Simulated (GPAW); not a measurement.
# How little is enough? Convergence of the optics of TlBr

Which mesh, basis and number of bands does the spectrum of TlBr need?

Program: GPAW 26.7.0. Level of theory: DFT, PBE, plane-wave PAW (GPAW data sets), scalar-relativistic, RPA, optical limit. Results are calculated unless marked as measured.

### 1. Starting point

Symmetry: Pm-3m, No. 221, cubic system. The conventional cell has a = 3.980 Å, b = 3.980 Å, c = 3.980 Å, α = 90.00°, β = 90.00°, γ = 90.00°. Tl has 8 Br at 3.45 Å nearest. Nearest to Br lie 8 Tl at 3.45 Å. Farther neighbours and most contacts between anions are not listed.

### 2. Ground state

First the ground state: is it a metal or has it a gap?

gs.py reads:

```python
from ase import Atoms
from ase.dft.bandgap import bandgap
from gpaw import GPAW, PW, FermiDirac

atoms = Atoms(['Tl', 'Br'],
              cell=[[3.980000000000, 0.000000000000, 0.000000000000],
                    [0.000000000000, 3.980000000000, 0.000000000000],
                    [0.000000000000, 0.000000000000, 3.980000000000]],
              scaled_positions=[[0.000000000000, 0.000000000000, 0.000000000000],
                                [0.500000000000, 0.500000000000, 0.500000000000]],
              pbc=[True, True, True])
atoms.calc = GPAW(mode=PW(500), xc='PBE', kpts={'size': (6, 6, 6), 'gamma': True},
                  occupations=FermiDirac(0.05), maxiter=150, txt='gs.txt')
print('energy (eV)', atoms.get_potential_energy())
print('Fermi level (eV)', atoms.calc.get_fermi_level())
print('valence electrons', atoms.calc.get_number_of_electrons())
print('gap (eV)', bandgap(atoms.calc, output=None)[0])
print('direct gap (eV)', bandgap(atoms.calc, direct=True, output=None)[0])
atoms.calc.write('gs.gpw')
```

On the command line:

```console
$ OMP_NUM_THREADS=1 python gs.py
```

Numbers of over 12 decimals in the logs are rounded to 6 here.

Log:

```text
__  _  _
 | _ |_)|_||  |
 |__||  | ||/\| - 26.7.0

Versions:
  Python: 3.12.14
  ASE:    3.29.0
  Numpy:  2.5.5
  Scipy:  1.18.1
  Libxc:  7.0.0

Input parameters:
  mode=PW(ecut=500.0),
  kpts=MonkhorstPack(size=(6, 6, 6), gamma=True),
  maxiter=150,
  occupations=Occupations(name='fermi-dirac', width=0.05, fixmagmom=False),
  xc=XC(name='PBE')

Diagonalizing LCAO Hamiltonian
Converting LCAO to pw mode
   .---------.
[...]
|          2 |        -6.949 |     2.000 |
|          3 |        -6.776 |     2.000 |
[...]
|         11 |        10.333 |     0.000 |
|         12 |        10.333 |     0.000 |

Gap: 1.810 eV
Transition (v -> c):
  (s=0, k=10, n=9, [0.50, 0.00, 0.00]) -> (s=0, k=10, n=10, [0.50, 0.00, 0.00])
No difference between direct/indirect transitions

--- standard output ---
energy (eV) -5.754212
Fermi level (eV) 4.070958
valence electrons 20.0
gap (eV) 1.809987
direct gap (eV) 1.809987
[key lines of the parts left out:]
Converged in 8 steps
Free energy:      -5.754212
dipole moment: (-16.491846, -16.491846, -16.491846)  # |e|*Ang
```

It took 8 s on 1 thread of Arm Neoverse V1, shared host; peak memory 0.14 GiB.

There is a gap, 1.81 eV on this mesh (points off the mesh can give less), so no carriers' term is needed.

### 3. Bands for the response

At the fixed density, many empty bands are solved on the mesh of the response, since the spectrum sums over them.

nscf.py reads:

```python
from ase.dft.bandgap import bandgap
from gpaw import GPAW, FermiDirac

calc = GPAW('gs.gpw').fixed_density(kpts={'size': (9, 9, 9), 'gamma': True}, nbands=66, convergence={'bands': 60},
                                    occupations=FermiDirac(0.001), txt='nscf.txt')
print('gap (eV)', bandgap(calc, output=None)[0])
print('direct gap (eV)', bandgap(calc, direct=True, output=None)[0])
print('top band over the Fermi level (eV)', min(calc.get_eigenvalues(kpt=k)[59] for k in range(len(calc.get_ibz_k_points()))) - calc.get_fermi_level())
calc.write('full.gpw', mode='all')
```

On the command line:

```console
$ OMP_NUM_THREADS=1 python nscf.py
```

Log:

```text
Diagonalizing LCAO Hamiltonian
Converting LCAO to pw mode
convergence criteria:
- Maximum integral of absolute [eigenst]ate change: 4e-08 eV^2 / valence electron
maximum number of iterations: 150

SCF iterations
|iter     |      energy | eigst |  dens |
|iter:   1||             | +3.94 |       |
|iter:   2||             | +2.71 |       |
|iter:   3||             | +1.54 |       |
[...]
|iter:  15||             | -6.92 |       |
|iter:  16||             | -7.26 |       |
|iter:  17||             | -7.52c|       |
SCF steps: 17
  __  _  _
 | _ |_)|_||  |
 |__||  | ||/\| - 26.7.0

Versions:
  Python: 3.12.14
  ASE:    3.29.0
  Numpy:  2.5.5
  Scipy:  1.18.1
  Libxc:  7.0.0

Input parameters:
  mode=PW(ecut=500.0),
  convergence={'bands': 60},
  gpts=array([21, 21, 21]),
  kpts=MonkhorstPack(size=(9, 9, 9), gamma=True),
  maxiter=150,
  nbands=66,
  occupations=Occupations(name='fermi-dirac', width=0.001, fixmagmom=False),
  parallel={},
  xc=XC(name='PBE')

--- standard output ---
gap (eV) 2.091074
direct gap (eV) 2.091074
top band over the Fermi level (eV) 43.343324
```

Elapsed: 1.8 min, on 1 thread; peak memory 0.21 GiB.

### 4. Dielectric function, RPA

Transitions between filled and empty bands, summed over the zone, give the optical response, so mesh, band count and broadening shape it.

The induced potential is part of this response.

df.py reads:

```python
from gpaw.response.df import DielectricFunction

df = DielectricFunction('full.gpw', frequencies={'type': 'nonlinear', 'domega0': 0.03, 'omega2': 8},
                        ecut=60,
                        eta=0.15,
                        nbands=60,
                        txt='df.txt')
for direction in ['x']:
    df.get_dielectric_function(xc='RPA', direction=direction, filename=f'df_{direction}.csv')
```

On the command line:

```console
$ OMP_NUM_THREADS=1 python df.py
```

Log:

```text
Using integrator: PointIntegrator
NonLinearFrequencyDescriptor(from 0.000 to 62.066 eV, 492 points)
Nonperiodic BCs:  [False False False]
Using integrator: PointIntegrator
NonLinearFrequencyDescriptor(from 0.000 to 62.066 eV, 492 points)
Nonperiodic BCs:  [False False False]

Calculating chi0 body with:
    Ground state adapter containing:
    Number of spins: 1
    Number of kpoints: 729
    Number of irreducible kpoints: 35
    Number of completely occupied states: 10
    Number of partially occupied states: 10

    Linear response parametrization:
    q_c: [0.0, 0.0, 0.0]
[...]
Calculating chi0 optical extensions with:
    Ground state adapter containing:
    Number of spins: 1
    Number of kpoints: 729
    Number of irreducible kpoints: 35
    Number of completely occupied states: 10
    Number of partially occupied states: 10

    Linear response parametrization:
    Number of frequency points: 492
    Planewave cutoff: 60.0
    Number of bands: 60
    Number of planewaves: 81
    Broadening (eta): 0.15
Integrating chi0 head and wings.

Symmetries of q_c:
    Direct symmetries (Uq -> q): 48
    Indirect symmetries (TUq -> q): 0
In total 48 allowed symmetries.

35 groups of equivalent kpoints. 95.198903% reduction.

Integral kind: spectral function wings
```

Run time: 13 s. Hardware: 1 thread; peak memory 0.37 GiB.

Values under the direct gap are tails of Lorentzian lines. Im ε, E ∥ x against photon energy; read off at these points:

```csv
photon energy (eV),"Im ε, E ∥ x"
0.00,0
0.50,0.0348
1.00,0.0798
1.50,0.163
2.00,0.618
2.50,1.58
3.00,2.45
3.50,3.88
4.00,6.44
4.50,7.71
4.84,10.9
5.00,9.76
5.50,7.06
6.00,4.62
6.50,3.94
7.00,3.33
7.50,2.34
8.00,1.27
8.50,2.15
9.00,1.88
9.50,2.27
10.00,2.06
10.50,1.05
11.00,1.21
11.50,1.23
12.00,0.938
12.50,0.942
13.00,0.931
13.50,1.30
14.00,1.21
14.50,1.09
```

The Im ε, E ∥ x has its highest peak at 4.84 eV. 

### 5. K-mesh of the sum at mesh points

A plain sum over mesh points converges slowly, because sharp features of the joint density of states are sampled at few places.

Changes to df.py since step 4:

```diff
@@ -5,3 +5,3 @@
                         eta=0.15,
-                        nbands=60,
+                        nbands=42,
                         txt='df.txt')
```

Each run of this series follows a band step on its own mesh, and only the first axis is run.

```csv
k-mesh of the sum at mesh points,"electronic dielectric constant ε∞, mean over x, y and z (by symmetry where fewer were run)",against the last (%),curve against the last (%),time,memory (GiB)
4×4×4,6.629,+17.88,33.3,26 s,0.35
5×5×5,5.517,-1.89,21.8,26 s,0.35
6×6×6,5.77,+2.61,17.0,47 s,0.36
9×9×9,5.623,+0.00,0.0,2 min,0.37
```

The curve's departure is the area between Im ε of a run and of the last, over the area under the last, as far as both reach. Times are for 1 thread of Arm Neoverse V1, shared host, the bands' step included.

The Im ε has structure finer than the step of the table below, so its rows give means over 0.5 eV, whole bins alone (the curve runs from 0 to 15.0 eV). Peaks (eV: height): 4×4×4 1.80: 5.26, 2.66: 6.26, 4.02: 11.6, 4.93: 14.3, 7.50: 4.30, 8.52: 3.13; 6×6×6 3.51: 7.11, 4.07: 8.09, 5.08: 11.3, 6.66: 4.91; 9×9×9 4.84: 10.9.

The runs together. Im ε against photon energy; means over each step:

```csv
photon energy (eV),4×4×4,6×6×6,9×9×9
0.5,0.0849,0.0453,0.0352
1.0,0.258,0.121,0.0811
1.5,1.55,0.549,0.171
2.0,2.99,1.01,0.577
2.5,3.73,1.39,1.53
3.0,1.91,1.77,2.54
3.5,1.87,5.21,3.77
4.0,8.89,6.17,6.29
4.5,7.58,7.27,8.20
5.0,11.8,9.98,9.52
5.5,4.93,6.57,6.66
6.0,3.62,4.47,4.69
6.5,3.84,4.14,3.82
7.0,3.04,3.28,3.36
7.5,3.36,2.10,2.38
8.0,1.48,1.48,1.33
8.5,2.57,2.12,1.98
9.0,1.78,1.90,1.86
9.5,2.17,2.03,2.12
10.0,0.918,1.65,2.01
10.5,1.34,1.67,1.21
11.0,1.11,1.28,1.19
11.5,1.37,0.984,1.24
12.0,1.53,1.07,0.992
12.5,0.995,0.910,0.929
13.0,0.824,1.10,0.961
13.5,1.49,1.22,1.27
14.0,0.866,1.16,1.20
14.5,1.14,1.05,1.07
```

The last two runs still differ by 2.6 %, so the k-mesh of the sum at mesh points isn't converged to 1 % within this series. The curve still moves by 17 % between the last two runs.

### 6. Number of bands

Each empty band adds transitions at higher energy and a little to the static response.

Changes to df.py since step 5:

```diff
@@ -5,3 +5,3 @@
                         eta=0.15,
-                        nbands=42,
+                        nbands=14,
                         txt='df.txt')
```

The other runs of the series differ from it in this setting alone.

```csv
number of bands,"electronic dielectric constant ε∞, mean over x, y and z (by symmetry where fewer were run)",against the last (%),time,memory (GiB)
14 bands,5.466,-2.80,1.9 min,0.33
18 bands,5.561,-1.11,1.9 min,0.34
25 bands,5.594,-0.52,1.9 min,0.34
40 bands,5.613,-0.18,1.9 min,0.36
60 bands,5.623,+0.00,2 min,0.37
```

Times are for 1 thread of Arm Neoverse V1, shared host, the bands' step included.

The runs together. The Im ε by photon energy; read off at these points:

```csv
photon energy (eV),14 bands,25 bands,60 bands
0.0,0,0,0
0.1,0.00667,0.00664,0.00668
0.2,0.0134,0.0133,0.0134
0.3,0.0203,0.0202,0.0203
0.4,0.0273,0.0272,0.0274
0.5,0.0347,0.0345,0.0348
0.6,0.0424,0.0422,0.0425
0.7,0.0506,0.0504,0.0507
0.8,0.0594,0.0592,0.0596
0.9,0.0689,0.0687,0.0692
1.0,0.0794,0.0793,0.0798
1.1,0.0912,0.0911,0.0916
1.2,0.105,0.104,0.105
1.3,0.120,0.120,0.121
1.4,0.139,0.139,0.140
1.5,0.162,0.162,0.163
1.6,0.192,0.192,0.194
1.7,0.233,0.234,0.236
1.8,0.297,0.299,0.301
1.9,0.409,0.413,0.416
2.0,0.605,0.613,0.618
2.1,0.781,0.793,0.798
2.2,0.742,0.751,0.756
2.3,0.767,0.775,0.780
2.4,1.00,1.01,1.02
2.5,1.54,1.56,1.58
2.6,2.13,2.15,2.16
2.7,2.10,2.11,2.12
2.8,2.10,2.11,2.12
2.9,2.15,2.16,2.17
3.0,2.42,2.43,2.45
3.1,2.89,2.90,2.92
3.2,3.03,3.04,3.05
3.3,2.89,2.89,2.91
3.4,3.26,3.27,3.29
3.5,3.84,3.85,3.88
3.6,4.23,4.24,4.27
3.7,4.45,4.46,4.49
3.8,4.77,4.79,4.82
3.9,5.34,5.36,5.40
4.0,6.36,6.38,6.44
4.1,7.16,7.18,7.23
4.2,7.49,7.51,7.57
4.3,7.49,7.53,7.59
4.4,7.56,7.61,7.68
```

From 25 bands on, the result stays within 1 % of the last run, at 95 % of its time.

### 7. Local-field cutoff

This series holds local fields. The dielectric matrix grows with this cutoff, and its cost grows faster.

df.py reads:

```python
from gpaw.response.df import DielectricFunction

df = DielectricFunction('full.gpw', frequencies={'type': 'nonlinear', 'domega0': 0.03, 'omega2': 8},
                        ecut=10,
                        eta=0.15,
                        nbands=60,
                        txt='df.txt')
for direction in ['x']:
    df.get_dielectric_function(xc='RPA', direction=direction, filename=f'df_{direction}.csv')
```

The other runs of the series differ from it in this setting alone.

```csv
local-field cutoff,"electronic dielectric constant ε∞, mean over x, y and z (by symmetry where fewer were run)",against the last (%),main peak (eV),curve against the last (%),time,memory (GiB)
10 eV,6.498,+15.89,4.80,22.5,2 min,0.23
20 eV,5.714,+1.90,4.82,5.0,2 min,0.23
40 eV,5.665,+1.04,4.83,2.3,2 min,0.25
60 eV,5.623,+0.29,4.84,0.7,2 min,0.37
100 eV,5.611,+0.07,4.84,0.3,2.1 min,0.71
150 eV,5.607,+0.00,4.84,0.0,2.3 min,1.6
```

Times are for 1 thread of Arm Neoverse V1, shared host, the bands' step included.

The runs together. Table of Im ε by photon energy; read off at these points:

```csv
photon energy (eV),10 eV,60 eV,150 eV
0.00,0,0,0
0.50,0.0410,0.0348,0.0346
1.00,0.0939,0.0798,0.0794
1.50,0.191,0.163,0.162
2.00,0.705,0.618,0.614
2.50,1.81,1.58,1.57
3.00,2.81,2.45,2.43
3.50,4.61,3.88,3.85
4.00,7.89,6.44,6.39
4.50,9.65,7.71,7.69
4.79,13.4,10.8,10.8
4.84,13.3,10.9,10.9
5.00,11.5,9.76,9.76
5.50,8.17,7.06,7.07
6.00,5.64,4.62,4.62
6.50,4.83,3.94,3.94
7.00,3.95,3.33,3.33
7.50,2.65,2.34,2.34
8.00,1.84,1.27,1.27
8.50,3.42,2.15,2.14
9.00,2.66,1.88,1.86
9.50,3.27,2.27,2.26
10.00,2.49,2.06,2.06
10.50,1.17,1.05,1.06
11.00,1.58,1.21,1.22
11.50,1.56,1.23,1.25
12.00,0.964,0.938,0.936
12.50,1.17,0.942,0.913
13.00,1.28,0.931,0.893
13.50,1.82,1.30,1.22
14.00,1.30,1.21,1.17
14.50,1.29,1.09,1.05
```

From 60 eV on, the result stays within 1 % of the last run, at 88 % of its time. The whole curve is within 5 % from 20 eV on.

### 8. Summary of results

* k-mesh of the sum at mesh points: not converged (5.623, 2 min)
* number of bands: 25 bands (5.594, 1.9 min)
* local-field cutoff: 60 eV (5.623, 2 min)

**Reading.** Settings that hold the static response within 1 %: local-field cutoff: 60 eV; number of bands: 25 bands. Not converged here: k-mesh of the sum at mesh points. The static response is most sensitive to the k-mesh of the sum at mesh points, where the cheapest run is off by 17.9 %. For the whole curve within 5 %: local-field cutoff: 20 eV. Converging each setting alone doesn't prove that they hold together. Convergence concerns the numerics only. Excitons and phonon-assisted transitions are missing; PBE gaps are as a rule too small, which pulls the onset down and ε∞ up, while the missing spin-orbit coupling works the other way with such heavy atoms. Spin-orbit coupling is left out although heavy atoms are present. The sum runs over mesh points, so small or evenly spaced maxima can still be ripples of the mesh.

[Machine, clock and banner lines and Python warnings are left out of the logs.]

[Logs are printed without paths, hosts, clocks, repeated set-up lines and the standing remarks that a program may print on its own settings, such as how far it seeks lower states.]

[Hosts, paths, dates, database ids (printed as entryN), source tags and the programs' standing remarks are cut or masked in the printed files.]
